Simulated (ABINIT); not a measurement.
# How slowly RPA converges: Sr2GaSbO6 (Fm-3m), part 2 of 2

How does the RPA correlation energy of Sr2GaSbO6 (Fm-3m) approach its basis limit?

ABINIT 10.8.3; LDA and many-body steps on it, plane waves.

So far. Step 2 (Empty states on the mesh, 2×2×2 mesh, 462 bands): On this mesh the gap is 0.555 eV. Step 3 (RPA energy: 2×2×2 mesh, 104 bands, screening to 43.5 eV): Local fields lower ε∞ by 2 %. On a Γ-centred mesh this coarse the value itself is usually too large, while a short band sum pulls it down.

### Step 5. RPA energy: 2×2×2 mesh, 288 bands, screening to 108.8 eV

Level of this step: RPA screening on LDA, plane waves, norm-conserving pseudopotentials (ABINIT).

run.abi reads:

```
acell 3*1.0 Angstrom
rprim 
  -0.000000000000 3.988719000000 3.988719000000
  3.988719000000 0.000000000000 3.988719000000
  3.988719000000 3.988719000000 0.000000000000
ntypat 4
znucl 38 31 51 8
natom 10
typat 1 1 2 3 4 4 4 4 4 4
xred 
  0.250000000000 0.250000000000 0.250000000000
  0.750000000000 0.750000000000 0.750000000000
  0.000000000000 0.000000000000 0.000000000000
  0.500000000000 0.500000000000 0.500000000000
  0.749888000000 0.250112000000 0.749888000000
  0.250112000000 0.250112000000 0.749888000000
  0.749888000000 0.749888000000 0.250112000000
  0.749888000000 0.250112000000 0.250112000000
  0.250112000000 0.749888000000 0.250112000000
  0.250112000000 0.749888000000 0.749888000000
pp_dirpath "pseudos"
pseudos "Sr.upf, Ga.upf, Sb.upf, O.upf"
ecut 36
ngkpt 2 2 2
nshiftk 1
shiftk 0 0 0
kptopt 1
chksymbreak 0
istwfk *1
occopt 1
irdwfk 1
optdriver 3
nband 288
ecuteps 4
inclvkb 2
awtr 1
symchi 1
gwcalctyp 1
nfreqre 0
nfreqim 8
gwrpacorr 1
indata_prefix "in"
outdata_prefix "out"
tmpdata_prefix "tmp"
```

The run is started by

```
> OMP_NUM_THREADS=1 mpirun -n 4 abinit run.abi > log
```

Numbers of over 12 decimals in the logs are rounded to 6 here.

The log of the run:

```text
.Version 10.8.3 of ABINIT. v10.8.2 released Aug 2026.

 Symmetries : space group Fm -3 m (#225); Bravais cF (face-center cubic)
[... echo of the input left out ...]
== DATASET  1 ==================================================================
-   mpi_nproc: 4, omp_nthreads: 1 (-1 if OMP is not activated)

--- !DatasetInfo
iteration_state: {dtset: 1, }
dimensions: {natom: 10, nkpt: 3, mband: 288, nsppol: 1, nspinor: 1, nspden: 1, mpw: 8904, }
cutoff_energies: {ecut:  36.0, pawecutdg:  -1.0, }
[...]
[... chi0 elements left out ...]
  [... further frequencies ...]

 For q-point:  0.000010 0.000020 0.000030
  dielectric constant =   9.5297
  dielectric constant without local fields =  10.0871

  Average fulfillment of the sum rule on Im[epsilon] for q-point    1 :     72.87  [%]
[... wings left out ...]
  q-point number  2        q = ( 0.500000, 0.000000, 0.000000) [r.l.u.]
--------------------------------------------------------------------------------
[... chi0 elements left out ...]
  [... further frequencies ...]

  Average fulfillment of the sum rule on Im[epsilon] for q-point    2 :     78.08  [%]

 [... 1 further q-points ...]
```

It took 2 min on 4 MPI ranks of Arm Neoverse V2, shared host; peak memory 2.2 GiB.

Numbers from this step:

```yaml
eps_infinity_with_local_fields_on_this_mesh_along_the_program_s_q_direction: 9.530
the_same_without_local_fields: 10.09
plasma_frequency: 30.21 eV
plane_waves_in_the_screening_matrix: 331
rpa_correlation_energy: -72.2474 eV
```

### Step 6. RPA energy: 2×2×2 mesh, 420 bands, screening to 144.2 eV

run.abi, as its differences from that of step 5:

```diff
@@ -32,4 +32,4 @@
 optdriver 3
-nband 288
-ecuteps 4
+nband 420
+ecuteps 5.3
 inclvkb 2
```

The log of the run:

```text
.Version 10.8.3 of ABINIT. v10.8.2 released Aug 2026.

 Symmetries : space group Fm -3 m (#225); Bravais cF (face-center cubic)
[... echo of the input left out ...]
== DATASET  1 ==================================================================
-   mpi_nproc: 4, omp_nthreads: 1 (-1 if OMP is not activated)

--- !DatasetInfo
iteration_state: {dtset: 1, }
dimensions: {natom: 10, nkpt: 3, mband: 420, nsppol: 1, nspinor: 1, nspden: 1, mpw: 8904, }
cutoff_energies: {ecut:  36.0, pawecutdg:  -1.0, }
[...]
[... chi0 elements left out ...]
  [... further frequencies ...]

 For q-point:  0.000010 0.000020 0.000030
  dielectric constant =   9.4995
  dielectric constant without local fields =  10.0956

  Average fulfillment of the sum rule on Im[epsilon] for q-point    1 :     84.86  [%]
[... wings left out ...]
  q-point number  2        q = ( 0.500000, 0.000000, 0.000000) [r.l.u.]
--------------------------------------------------------------------------------
[... chi0 elements left out ...]
  [... further frequencies ...]

  Average fulfillment of the sum rule on Im[epsilon] for q-point    2 :     89.65  [%]

 [... 1 further q-points ...]
```

It took 3.9 min on 4 MPI ranks; peak memory 2.8 GiB.

Numbers from this step:

```
ε∞ with local fields, on this mesh, along the program's q direction : 9.499
the same without local fields                                       : 10.10
plasma frequency                                                    : 30.21 eV
plane waves in the screening matrix                                 : 531
RPA correlation energy                                              : -88.8102 eV
```

### Step 7. RPA energy: 2×2×2 mesh, 175 bands, screening to 136.1 eV, 4 frequencies

run.abi, as its differences from that of step 6:

```diff
@@ -32,4 +32,4 @@
 optdriver 3
-nband 420
-ecuteps 5.3
+nband 175
+ecuteps 5
 inclvkb 2
@@ -39,3 +39,3 @@
 nfreqre 0
-nfreqim 8
+nfreqim 4
 gwrpacorr 1
```

The log of the run:

```text
.Version 10.8.3 of ABINIT. v10.8.2 released Aug 2026.

 Symmetries : space group Fm -3 m (#225); Bravais cF (face-center cubic)
[... echo of the input left out ...]
== DATASET  1 ==================================================================
-   mpi_nproc: 4, omp_nthreads: 1 (-1 if OMP is not activated)

--- !DatasetInfo
iteration_state: {dtset: 1, }
dimensions: {natom: 10, nkpt: 3, mband: 175, nsppol: 1, nspinor: 1, nspden: 1, mpw: 8904, }
cutoff_energies: {ecut:  36.0, pawecutdg:  -1.0, }
[...]
[... chi0 elements left out ...]
  [... further frequencies ...]

 For q-point:  0.000010 0.000020 0.000030
  dielectric constant =   9.4416
  dielectric constant without local fields =  10.0638

  Average fulfillment of the sum rule on Im[epsilon] for q-point    1 :     54.19  [%]
[... wings left out ...]
  q-point number  2        q = ( 0.500000, 0.000000, 0.000000) [r.l.u.]
--------------------------------------------------------------------------------
[... chi0 elements left out ...]
  [... further frequencies ...]

  Average fulfillment of the sum rule on Im[epsilon] for q-point    2 :     60.58  [%]

 [... 1 further q-points ...]
```

Wall time 67 s (4 MPI ranks); peak memory 1.8 GiB.

Numbers from this step:

```
ε∞ with local fields, on this mesh, along the program's q direction : 9.442
the same without local fields                                       : 10.06
plasma frequency                                                    : 30.21 eV
plane waves in the screening matrix                                 : 459
RPA correlation energy                                              : -59.6108 eV
```

### Step 8. The rungs together

Times are wall times on 4 MPI ranks of Arm Neoverse V2, shared host, good to a factor of about two.

| bands | cutoff (eV) | plane waves | frequencies | E_c (eV/atom) | time |
| --- | --- | --- | --- | --- | --- |
| 104 | 43.5 | 65 | 8 | -2.553 | 25 s |
| 175 | 70.7 | 169 | 8 | -5.023 | 54 s |
| 288 | 108.8 | 331 | 8 | -7.225 | 2 min |
| 420 | 144.2 | 531 | 8 | -8.881 | 3.9 min |
| 175 | 136.1 | 459 | 4 | -5.961 | 67 s |

### Step 9. Outcome

```json
{
  "2×2×2 mesh, 104 bands, screening to 43.5 eV": "-2.553 eV/atom",
  "2×2×2 mesh, 175 bands, screening to 70.7 eV": "-5.023 eV/atom",
  "2×2×2 mesh, 288 bands, screening to 108.8 eV": "-7.225 eV/atom",
  "2×2×2 mesh, 420 bands, screening to 144.2 eV": "-8.881 eV/atom",
  "limit by the two highest rungs": "-12.03 eV/atom"
}
```

Rows off the diagonal of bands and cutoff are checks and stay out of the ladder. The energy is still falling: −1.656 eV/atom over the last rung. A line in cutoff^(−3/2) puts the limit near -12.03 eV/atom, 35 % beyond the top rung; the pair below gives -9.65, so the estimate is rough. The value holds the valence electrons of these pseudopotentials alone, on one mesh; differences between structures converge far faster than the total.

[Paths, hosts, dates, memory and timing lines, banners, echoed tables and standing remarks are left out of the program output.]

[Logs are printed without paths, hosts, clocks, repeated set-up lines and the standing remarks that a program may print on its own settings, such as how far it seeks lower states.]

[Runs of the session that timed out or met a known fault of the program may be left out.]

[Hosts, paths, dates, database ids (printed as entryN), source tags and the programs' standing remarks are cut or masked in the printed files.]

[G0W0 gaps are taken among the corrected bands and points alone; a level outside them can change the order at an edge.]

[Where the unnamed code stands beside ABINIT at settings called matched, ABINIT's density can come from a denser mesh and the files from another edition; pairs whose starting gaps differed by over 0.03 eV were left out, so agreement reads better than it is.]
